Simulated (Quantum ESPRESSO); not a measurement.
# Te2Pt (Moncheite): phonons by level of theory, part 2 of 4

Wanted: the same phonon run on Te2Pt (Moncheite) at several levels.

Quantum ESPRESSO 7.5; DFT LDA, scalar-relativistic, plane waves, GBRV ultrasoft pseudopotentials.

So far. Step 2 (A probe with smearing): No gap opens on this mesh, so smearing is kept; the start stands at 3.1 GPa. Step 4 (Self-consistent run for the response): The cell stands at -0.16 GPa, close enough for phonons.

The database entry behind the starting cell differs from later determinations by our own check (about 0.4 % short, ideal inner coordinate), so it need not match the best structure at ambient conditions.

### 5. Zone-centre response

At q = 0 one unit cell holds all displacements; symmetry groups them into irreducible representations that are solved one by one. With smeared occupations no response to a homogeneous field can be asked.

ph.in reads:

```
phonons
&INPUTPH
  prefix       = 'x'
  outdir       = './tmp'
  fildyn       = 'g.dyn'
  tr2_ph       = 1.0d-18
  alpha_mix(1) = 0.4
  nmix_ph      = 8
/
0.000000000000 0.000000000000 0.000000000000
```

The run is started by

```sh
$ OMP_NUM_THREADS=1 mpirun -n 4 ph.x -nk 4 -in ph.in > ph.out
```

Log:

```text
[banners, grids, parts of the stress and lines that vanish by symmetry left out]
[banner, memory and clock lines left out]
Program PHONON v.7.5

     ./tmp/x.save/

     IMPORTANT: XC functional enforced from input :
     Exchange-correlation= PZ
                           (   1   1   0   0   0   0   0)
     Any further DFT definition will be discarded
     Please, verify this is what you really want

     G-vector sticks info

     negative rho (up, down):  1.687E-01 0.000E+00
     Reading collected, re-writing distributed wavefunctions in ./tmp/

     Number and degeneracy of irreps per q-point
       N         xq(1)         xq(2)         xq(3)   N irreps
       1   0.000000000   0.000000000   0.000000000       6
        1   2   1   1   2   2

     Calculation of q =    0.0000000   0.0000000   0.0000000

     phonons

     bravais-lattice index     =            4
     lattice parameter (alat)  =       7.6209  a.u.
     unit-cell volume          =     482.2666 (a.u.)^3
     number of atoms/cell      =            3
     number of atomic types    =            2
     kinetic-energy cut-off    =      40.0000  Ry
     charge density cut-off    =     240.0000  Ry
     convergence threshold     =      1.0E-18
     beta                      =       0.4000
     number of iterations used =            8
     Exchange-correlation= PZ
                           (   1   1   0   0   0   0   0)

     celldm(1)=    7.62090  celldm(2)=    0.00000  celldm(3)=    1.25817
     celldm(4)=    0.00000  celldm(5)=    0.00000  celldm(6)=    0.00000

     crystal axes: (cart. coord. in units of alat)
               a(1) = (  1.0000  0.0000  0.0000 )
               a(2) = ( -0.5000  0.8660  0.0000 )
               a(3) = (  0.0000  0.0000  1.2582 )

     reciprocal axes: (cart. coord. in units 2 pi/alat)
               b(1) = (  1.0000  0.5774 -0.0000 )
               b(2) = (  0.0000  1.1547  0.0000 )
               b(3) = (  0.0000 -0.0000  0.7948 )

     Atoms inside the unit cell:

     Cartesian axes

     site n.  atom      mass           positions (alat units)
        1  Te    127.6000   tau(    1) = (   -0.00000    0.57735    0.33503  )
        2  Te    127.6000   tau(    2) = (    0.50000    0.28868    0.92314  )
        3  Pt    195.0840   tau(    3) = (    0.00000    0.00000    0.00000  )

     Computing dynamical matrix for
                    q = (   0.0000000   0.0000000   0.0000000 )

     13 Sym.Ops. (with q -> -q+G )

     G cutoff =  353.0723  (  30341 G-vectors)     FFT grid: ( 40, 40, 48)
     G cutoff =  235.3815  (  16491 G-vectors)  smooth grid: ( 32, 32, 40)

     number of k points=   131  Marzari-Vanderbilt smearing, width (Ry)=  0.0200

     PseudoPot. # 1 for Te read from file:
     ./pseudo/Te.upf
     Pseudo is Ultrasoft + core correction, Zval =  6.0
     Using radial grid of  891 points,  5 beta functions with:
                l(1) =   0
                l(2) =   0
                l(3) =   1
                l(4) =   1
                l(5) =   2
     Q(r) pseudized with  6 coefficients,  rinner =    1.800   1.800   1.800
                                                       1.800   1.800

     PseudoPot. # 2 for Pt read from file:
     ./pseudo/Pt.upf
     Pseudo is Ultrasoft + core correction, Zval = 16.0
     Using radial grid of  985 points,  6 beta functions with:
                l(1) =   0
                l(2) =   0
                l(3) =   1
                l(4) =   1
                l(5) =   2
                l(6) =   2
     Q(r) pseudized with  8 coefficients,  rinner =    1.300   1.300   1.300
                                                       1.300   1.300

     Mode symmetry, D_3d (-3m)  point group:

     Atomic displacements:
     There are    6 irreducible representations

     Representation     1      1 modes -  To be done

     Representation     2      2 modes -  To be done

     Representation     3      1 modes -  To be done

     Representation     4      1 modes -  To be done

     Representation     5      2 modes -  To be done

     Representation     6      2 modes -  To be done

     Alpha used in Ewald sum =   2.3000

     negative rho (up, down):  1.687E-01 0.000E+00

     Representation #   1 mode #   1

     Self-consistent Calculation

     Pert. #  1: Fermi energy shift (Ry) =    -5.1397E-02    -1.6156E-27

      iter #   1   av.it.:   7.1
      thresh= 1.000E-02 alpha_mix =  0.400 |ddv_scf|^2 =  7.191E-06

     Pert. #  1: Fermi energy shift (Ry) =     1.8345E-01    -8.0779E-28

      iter #   2   av.it.:  14.3
      thresh= 2.682E-04 alpha_mix =  0.400 |ddv_scf|^2 =  3.626E-06

     Pert. #  1: Fermi energy shift (Ry) =     9.5795E-03    -1.6156E-27

      iter #   3   av.it.:  14.2
      thresh= 1.904E-04 alpha_mix =  0.400 |ddv_scf|^2 =  2.769E-07

     Pert. #  1: Fermi energy shift (Ry) =     4.3158E-02    -1.6156E-27

      iter #   4   av.it.:  13.8
      thresh= 5.262E-05 alpha_mix =  0.400 |ddv_scf|^2 =  4.386E-09

     Pert. #  1: Fermi energy shift (Ry) =     4.2416E-02    -8.0779E-28

      iter #   5   av.it.:  14.3
      thresh= 6.623E-06 alpha_mix =  0.400 |ddv_scf|^2 =  2.456E-11

     Pert. #  1: Fermi energy shift (Ry) =     4.1801E-02    -8.0779E-28

      iter #   6   av.it.:  13.9
      thresh= 4.956E-07 alpha_mix =  0.400 |ddv_scf|^2 =  5.056E-12

     Pert. #  1: Fermi energy shift (Ry) =     4.1304E-02    -8.0779E-28

      iter #   7   av.it.:  14.9
      thresh= 2.249E-07 alpha_mix =  0.400 |ddv_scf|^2 =  2.772E-14

     Pert. #  1: Fermi energy shift (Ry) =     4.1306E-02    -8.0779E-28

      iter #   8   av.it.:  15.0
      thresh= 1.665E-08 alpha_mix =  0.400 |ddv_scf|^2 =  7.425E-16

     Pert. #  1: Fermi energy shift (Ry) =     4.1309E-02    -8.0779E-28

      iter #   9   av.it.:  14.6
      thresh= 2.725E-09 alpha_mix =  0.400 |ddv_scf|^2 =  5.752E-17

     Pert. #  1: Fermi energy shift (Ry) =     4.1310E-02    -8.0779E-28

      iter #  10   av.it.:  15.2
      thresh= 7.584E-10 alpha_mix =  0.400 |ddv_scf|^2 =  2.414E-18

     Pert. #  1: Fermi energy shift (Ry) =     4.1310E-02    -8.0779E-28

      iter #  11   av.it.:  15.0
      thresh= 1.554E-10 alpha_mix =  0.400 |ddv_scf|^2 =  2.145E-20

     End of self-consistent calculation

     Convergence has been achieved

     Representation #   2 modes #   2   3

     Self-consistent Calculation
      iter #   1   av.it.:   6.2
      thresh= 1.000E-02 alpha_mix =  0.400 |ddv_scf|^2 =  4.946E-08
      iter #   2   av.it.:  14.7
      thresh= 2.224E-05 alpha_mix =  0.400 |ddv_scf|^2 =  7.882E-09
      iter #   3   av.it.:  15.4
      thresh= 8.878E-06 alpha_mix =  0.400 |ddv_scf|^2 =  6.514E-10
[...]
End of self-consistent calculation

     Convergence has been achieved

     Representation #   3 mode #   4

     Self-consistent Calculation
[...]
End of self-consistent calculation

     Convergence has been achieved

     Representation #   4 mode #   5

     Self-consistent Calculation
[...]
End of self-consistent calculation

     Convergence has been achieved

     Representation #   5 modes #   6   7

     Self-consistent Calculation
[...]
End of self-consistent calculation

     Convergence has been achieved

     Representation #   6 modes #   8   9

     Self-consistent Calculation
[...]
iter #   4   av.it.:  15.9
      thresh= 3.035E-06 alpha_mix =  0.400 |ddv_scf|^2 =  2.371E-12
      iter #   5   av.it.:  16.4
      thresh= 1.540E-07 alpha_mix =  0.400 |ddv_scf|^2 =  1.935E-13
      iter #   6   av.it.:  16.2
      thresh= 4.398E-08 alpha_mix =  0.400 |ddv_scf|^2 =  7.648E-15
      iter #   7   av.it.:  16.3
      thresh= 8.745E-09 alpha_mix =  0.400 |ddv_scf|^2 =  1.495E-16
      iter #   8   av.it.:  16.2
      thresh= 1.223E-09 alpha_mix =  0.400 |ddv_scf|^2 =  2.183E-17
      iter #   9   av.it.:  16.2
      thresh= 4.672E-10 alpha_mix =  0.400 |ddv_scf|^2 =  1.209E-18
      iter #  10   av.it.:  16.4
      thresh= 1.100E-10 alpha_mix =  0.400 |ddv_scf|^2 =  1.596E-20

     End of self-consistent calculation

     Convergence has been achieved

     Number of q in the star =    1
     List of q in the star:
          1   0.000000000   0.000000000   0.000000000

     Diagonalizing the dynamical matrix

     q = (    0.000000000   0.000000000   0.000000000 )

 **************************************************************************
     freq (    1) =      -0.159856 [THz] =      -5.332233 [cm-1]
     freq (    2) =      -0.159856 [THz] =      -5.332233 [cm-1]
     freq (    3) =      -0.150508 [THz] =      -5.020417 [cm-1]
     freq (    4) =       3.279633 [THz] =     109.396777 [cm-1]
     freq (    5) =       3.279633 [THz] =     109.396777 [cm-1]
     freq (    6) =       4.731826 [THz] =     157.836721 [cm-1]
     freq (    7) =       4.989212 [THz] =     166.422198 [cm-1]
     freq (    8) =       5.302083 [THz] =     176.858439 [cm-1]
     freq (    9) =       5.302083 [THz] =     176.858439 [cm-1]
 **************************************************************************

     Mode symmetry, D_3d (-3m)  point group:

     freq (   1-   2) =         -5.3  [cm-1]   --> E_u  L_3'       I
     freq (   3-   3) =         -5.0  [cm-1]   --> A_2u L_2'       I
     freq (   4-   5) =        109.4  [cm-1]   --> E_g  L_3        R
     freq (   6-   6) =        157.8  [cm-1]   --> A_1g L_1        R
     freq (   7-   7) =        166.4  [cm-1]   --> A_2u L_2'       I
     freq (   8-   9) =        176.9  [cm-1]   --> E_u  L_3'       I
```

The job ended after 8.5 min (4 MPI ranks of Arm Neoverse V2, shared host; 34 min of CPU time).

Read from the output:

```
largest acoustic frequency at the zone centre before the sum rule : -5.33 cm⁻¹
highest optical zone-centre mode (no LO-TO term)                  : 176.9 cm⁻¹
lowest optical zone-centre mode                                   : 109.4 cm⁻¹
```

The acoustic modes at Γ come out as far as 5.3 cm⁻¹ from zero, where they should vanish, a small numerical error.

### 6. Zone-centre analysis

A rigid shift of the crystal must cost nothing, but grids and finite bases break this; the acoustic sum rule is imposed before the matrix is diagonalised again.

dynmat.in reads:

```
&INPUT
  fildyn = 'g.dyn'
  asr    = 'crystal'
  fileig = 'dynmat.eig'
/
```

The run is started by

```sh
$ dynmat.x -in dynmat.in > dynmat.out
```

Log:

```text
[banner, memory and clock lines left out]
Program DYNMAT v.7.5

     Reading Dynamical Matrix from file g.dyn
     ...Force constants read
     ...epsilon and Z* not read (not found on file)
     Acoustic Sum Rule: || Z*(ASR) - Z*(orig)|| =    0.000000E+00
     Acoustic Sum Rule: ||dyn(ASR) - dyn(orig)||=    5.742858E-04
     A direction for q was not specified:TO-LO splitting will be absent

     Polarizability (A^3 units)
     multiply by 1.000000 for Clausius-Mossotti correction
         0.000000    0.000000    0.000000
         0.000000    0.000000    0.000000
         0.000000    0.000000    0.000000

     IR activities are in (D/A)^2/amu units

# mode   [cm-1]    [THz]      IR
    1     -0.00   -0.0000    0.0000
    2     -0.00   -0.0000    0.0000
    3      0.00    0.0000    0.0000
    4    109.40    3.2796    0.0000
    5    109.40    3.2796    0.0000
    6    157.84    4.7318    0.0000
    7    166.42    4.9892    0.0000
    8    176.85    5.3019    0.0000
    9    176.85    5.3019    0.0000

[end of the log left out, with the tail of the file of modes that dynmat.x writes under the same name]
```

The job ended after 0.47 s (1 thread).

This step gave:

```yaml
highest_optical_zone_centre_mode_no_lo_to_term: 176.8 cm⁻¹
```

Unit eigenvectors of the mass-weighted matrix after the sum rule; no LO-TO term. The modes at Γ (shares of kinetic energy by element, %):

```tsv
mode	frequency (cm⁻¹)	symmetry	Te %	Pt %
1	0.0	acoustic	57	43
2	0.0	acoustic	57	43
3	0.0	acoustic	57	43
4	109.4	Eg	100	0
5	109.4	Eg	100	0
6	157.8	A1g	100	0
7	166.4	A2u	43	57
8	176.8	Eu	43	57
9	176.8	Eu	43	57
```

Displacements in mode 5 (109.4 cm⁻¹), the largest set to 1:
```
Te1 -0.03  1.00  0.00
Te2  0.03 -1.00  0.00
Pt3  0.00  0.00  0.00
```

Displacements in mode 8 (176.8 cm⁻¹), the largest set to 1:
```
Te1 -0.02 -0.76  0.00
Te2 -0.02 -0.76  0.00
Pt3  0.02  1.00  0.00
```

The rule moves no optical mode by more than 0.1 cm⁻¹.

### 7. Relaxation, PBE, GBRV ultrasoft

Each level has its own equilibrium cell, and frequencies belong to that cell.

The potential files change with the level, under the same file names as before.

This step: DFT PBE, scalar-relativistic, plane waves, GBRV ultrasoft pseudopotentials (Quantum ESPRESSO 7.5).

relax.in reads:

```
&CONTROL
  calculation   = 'vc-relax'
  prefix        = 'x'
  outdir        = './tmp'
  pseudo_dir    = './pseudo'
  tprnfor       = .true.
  tstress       = .true.
  forc_conv_thr = 2.0d-05
  etot_conv_thr = 1.0d-07
  nstep         = 40
/
&SYSTEM
  ibrav       = 4
  celldm(1)   = 7.62089643
  celldm(3)   = 1.25816731
  nat         = 3
  ntyp        = 2
  ecutwfc     = 48
  ecutrho     = 288.0
  occupations = 'smearing'
  smearing    = 'mv'
  degauss     = 0.02
/
&ELECTRONS
  conv_thr         = 1.0d-11
  mixing_beta      = 0.7
  electron_maxstep = 100
/
&IONS
/
&CELL
  press_conv_thr = 0.2
/
ATOMIC_SPECIES
 Te    127.6000  Te.upf
 Pt    195.0840  Pt.upf
ATOMIC_POSITIONS crystal
 Te     0.333333333   0.666666667   0.266282634
 Te     0.666666667   0.333333333   0.733717366
 Pt     0.000000000   0.000000000   0.000000000
K_POINTS automatic
 12 12 8 0 0 0
```

The run is started by

```sh
$ OMP_NUM_THREADS=1 mpirun -n 4 pw.x -nk 4 -in relax.in > relax.out
```

Log:

```text
[banners, grids, parts of the stress and lines that vanish by symmetry left out]
[banner, memory and clock lines left out]
Program PWSCF v.7.5

[...]
kinetic-energy cutoff     =      48.0000  Ry
     charge density cutoff     =     288.0000  Ry
     scf convergence threshold =      1.0E-11
[...]
energy convergence thresh.=      1.0E-07
     force convergence thresh. =      2.0E-05
     press convergence thresh. =      2.0E-01
     Exchange-correlation=  SLA  PW   PBX  PBC
                           (   1   4   3   4   0   0   0)
[...]
12 Sym. Ops., with inversion, found
[...]
number of k points=   131  Marzari-Vanderbilt smearing, width (Ry)=  0.0200
[...]
End of self-consistent calculation
[...]
the Fermi energy is    11.5285 ev
!    total energy              =    -263.76550655 Ry
[...]
press convergence thresh. =      2.0E-01
     Exchange-correlation=  SLA  PW   PBX  PBC
                           (   1   4   3   4   0   0   0)
[...]
12 Sym. Ops., with inversion, found
[...]
number of k points=   131  Marzari-Vanderbilt smearing, width (Ry)=  0.0200
[...]
c_bands:  1 eigenvalues not converged
[...]
End of self-consistent calculation
[...]
the Fermi energy is    10.1782 ev
!    total energy              =    -263.77258312 Ry
[...]
convergence has been achieved in  16 iterations
[...]
atom    1 type  1   force =     0.00000000   -0.00000000   -0.00001620
     atom    2 type  1   force =    -0.00000000    0.00000000    0.00001620
     atom    3 type  2   force =     0.00000000    0.00000000    0.00000000
     Total force =     0.000023     Total SCF correction =     0.000000
[...]
total   stress  (Ry/bohr**3)                   (kbar)     P=        0.54
[...]
XML data file, charge density, pseudopotentials, collected wavefunctions
```

Run time: 5.3 min. Hardware: 4 MPI ranks.

Step by step:

```tsv
step	energy less that of the first step (eV)	largest force (eV/Å)	pressure (GPa)	volume (Å³)
1	0.0000	0.3216	6.53	71.46
2	-0.0670	0.0598	2.30	73.87
3	-0.0792	0.1979	0.42	75.27
4	-0.0823	0.2019	-0.06	75.80
5	-0.0855	0.1715	-0.30	76.25
6	-0.0892	0.1050	-0.38	76.73
7	-0.0919	0.0079	-0.19	77.26
8	-0.0924	0.0326	-0.06	77.30
9	-0.0929	0.0473	0.11	77.31
10	-0.0933	0.0367	0.18	77.32
11	-0.0935	0.0145	0.11	77.37
12	-0.0935	0.0015	0.03	77.42
13	-0.0935	0.0004	0.00	77.44
14	-0.0935	0.0002	0.00	77.44
15	-0.0963	0.0004	0.05	77.44
```

```tsv
conventional cell, symmetrised	before	after	change
a (Å)	4.033	4.103	+1.7 %
b (Å)	4.033	4.103	+1.7 %
c (Å)	5.074	5.313	+4.7 %
volume (Å³/atom)	23.82	25.81	+8.4 %
```

The atoms that moved most (Å, as changes of fractional coordinates times the final cell):

```tsv
atom	dx	dy	dz	length
Te1	0.000	0.000	-0.045	0.045
Te2	0.000	0.000	0.045	0.045
```

Final coordinates:

```
CELL_PARAMETERS angstrom
4.10261 0.00000 0.00000
-2.05131 3.55297 0.00000
0.00000 0.00000 5.31292
ATOMIC_POSITIONS crystal
Te 0.33333 0.66667 0.25775
Te 0.66667 0.33333 0.74225
Pt 0.00000 0.00000 0.00000
```

This step gave:

```
volume per atom : 25.81 Å³
pressure        : 0.05467 GPa
```

The volume changes by +8.4 % from the cell with which this run began.

### 8. Ground state, PBE, GBRV ultrasoft

scf.in reads:

```
&CONTROL
  calculation = 'scf'
  prefix      = 'x'
  outdir      = './tmp'
  pseudo_dir  = './pseudo'
  tprnfor     = .true.
  tstress     = .true.
/
&SYSTEM
  ibrav       = 4
  celldm(1)   = 7.75281611
  celldm(3)   = 1.29500831
  nat         = 3
  ntyp        = 2
  ecutwfc     = 40.0
  ecutrho     = 240.0
  occupations = 'smearing'
  smearing    = 'mv'
  degauss     = 0.02
/
&ELECTRONS
  conv_thr         = 1.0d-12
  mixing_beta      = 0.7
  electron_maxstep = 100
/
ATOMIC_SPECIES
 Te    127.6000  Te.upf
 Pt    195.0840  Pt.upf
ATOMIC_POSITIONS crystal
 Te     0.333333333   0.666666667   0.257751994
 Te     0.666666667   0.333333333   0.742248006
 Pt     0.000000000   0.000000000   0.000000000
K_POINTS automatic
 12 12 8 0 0 0
```

The run is started by

```sh
$ OMP_NUM_THREADS=1 mpirun -n 4 pw.x -nk 4 -in scf.in > scf.out
```

Log:

```text
[banners, grids, parts of the stress and lines that vanish by symmetry left out]
[banner, memory and clock lines left out]
Program PWSCF v.7.5

[...]
kinetic-energy cutoff     =      40.0000  Ry
     charge density cutoff     =     240.0000  Ry
     scf convergence threshold =      1.0E-12
[...]
Exchange-correlation=  SLA  PW   PBX  PBC
                           (   1   4   3   4   0   0   0)
[...]
12 Sym. Ops., with inversion, found
[...]
number of k points=   131  Marzari-Vanderbilt smearing, width (Ry)=  0.0200
[...]
End of self-consistent calculation
[...]
the Fermi energy is    10.1781 ev
!    total energy              =    -263.77119612 Ry
[...]
convergence has been achieved in  14 iterations
[...]
atom    1 type  1   force =    -0.00000000   -0.00000000    0.00006632
     atom    2 type  1   force =     0.00000000    0.00000000   -0.00006632
     atom    3 type  2   force =     0.00000000   -0.00000000    0.00000000
     Total force =     0.000094     Total SCF correction =     0.000001
[...]
total   stress  (Ry/bohr**3)                   (kbar)     P=       -1.04
[...]
XML data file, charge density, pseudopotentials, collected wavefunctions
```

It took 23 s on 4 MPI ranks; 90 s of CPU time.

Numbers from this step:

| Item | Value |
| --- | --- |
| pressure | -0.1037 GPa |

### 9. Linear response at Γ, PBE, GBRV ultrasoft

It starts from a fresh copy of the ground state of step 8.

ph.in is that of step 5.

The run is started by

```sh
$ OMP_NUM_THREADS=1 mpirun -n 4 ph.x -nk 4 -in ph.in > ph.out
```

Log:

```text
[banners, grids, parts of the stress and lines that vanish by symmetry left out]
[banner, memory and clock lines left out]
Program PHONON v.7.5

[...]
Exchange-correlation= PBE
                           (   1   4   3   4   0   0   0)
[...]
kinetic-energy cut-off    =      40.0000  Ry
     charge density cut-off    =     240.0000  Ry
     convergence threshold     =      1.0E-18
[...]
Exchange-correlation= PBE
                           (   1   4   3   4   0   0   0)
[...]
q = (   0.0000000   0.0000000   0.0000000 )
     13 Sym.Ops. (with q -> -q+G )
     G cutoff =  365.4016  (  32887 G-vectors)     FFT grid: ( 40, 40, 50)
     G cutoff =  243.6011  (  17861 G-vectors)  smooth grid: ( 32, 32, 45)
     number of k points=   131  Marzari-Vanderbilt smearing, width (Ry)=  0.0200
[...]
Mode symmetry, D_3d (-3m)  point group:
[...]
Representation #   1 mode #   1
[...]
End of self-consistent calculation
[...]
Convergence has been achieved
     Representation #   6 modes #   8   9
[...]
End of self-consistent calculation
     Convergence has been achieved
[...]
q = (    0.000000000   0.000000000   0.000000000 )
[...]
freq (    1) =      -0.081531 [THz] =      -2.719591 [cm-1]
     freq (    2) =      -0.018653 [THz] =      -0.622183 [cm-1]
     freq (    3) =      -0.018653 [THz] =      -0.622183 [cm-1]
     freq (    4) =       3.038018 [THz] =     101.337368 [cm-1]
     freq (    5) =       3.038018 [THz] =     101.337368 [cm-1]
     freq (    6) =       4.268387 [THz] =     142.378061 [cm-1]
     freq (    7) =       4.743264 [THz] =     158.218253 [cm-1]
     freq (    8) =       4.936643 [THz] =     164.668689 [cm-1]
     freq (    9) =       4.936643 [THz] =     164.668689 [cm-1]
[...]
Mode symmetry, D_3d (-3m)  point group:
     freq (   1-   1) =         -2.7  [cm-1]   --> A_2u L_2'       I
     freq (   2-   3) =         -0.6  [cm-1]   --> E_u  L_3'       I
     freq (   4-   5) =        101.3  [cm-1]   --> E_g  L_3        R
     freq (   6-   6) =        142.4  [cm-1]   --> A_1g L_1        R
     freq (   7-   7) =        158.2  [cm-1]   --> A_2u L_2'       I
     freq (   8-   9) =        164.7  [cm-1]   --> E_u  L_3'       I
```

Wall time 9.5 min (4 MPI ranks).

Numbers from this step:

```
largest acoustic frequency at the zone centre before the sum rule : -2.72 cm⁻¹
highest optical zone-centre mode (no LO-TO term)                  : 164.7 cm⁻¹
lowest optical zone-centre mode                                   : 101.3 cm⁻¹
```

The acoustic modes at Γ come out as far as 2.7 cm⁻¹ from zero, where they should vanish, a small numerical error.

[end of part 2 of 4]

[Host names and launcher messages were left out of these logs when they were recorded.]

[Logs are printed without paths, hosts, clocks, repeated set-up lines and the standing remarks that a program may print on its own settings, such as how far it seeks lower states.]

[Hosts, paths, dates, database ids (printed as entryN), source tags and the programs' standing remarks are cut or masked in the printed files.]
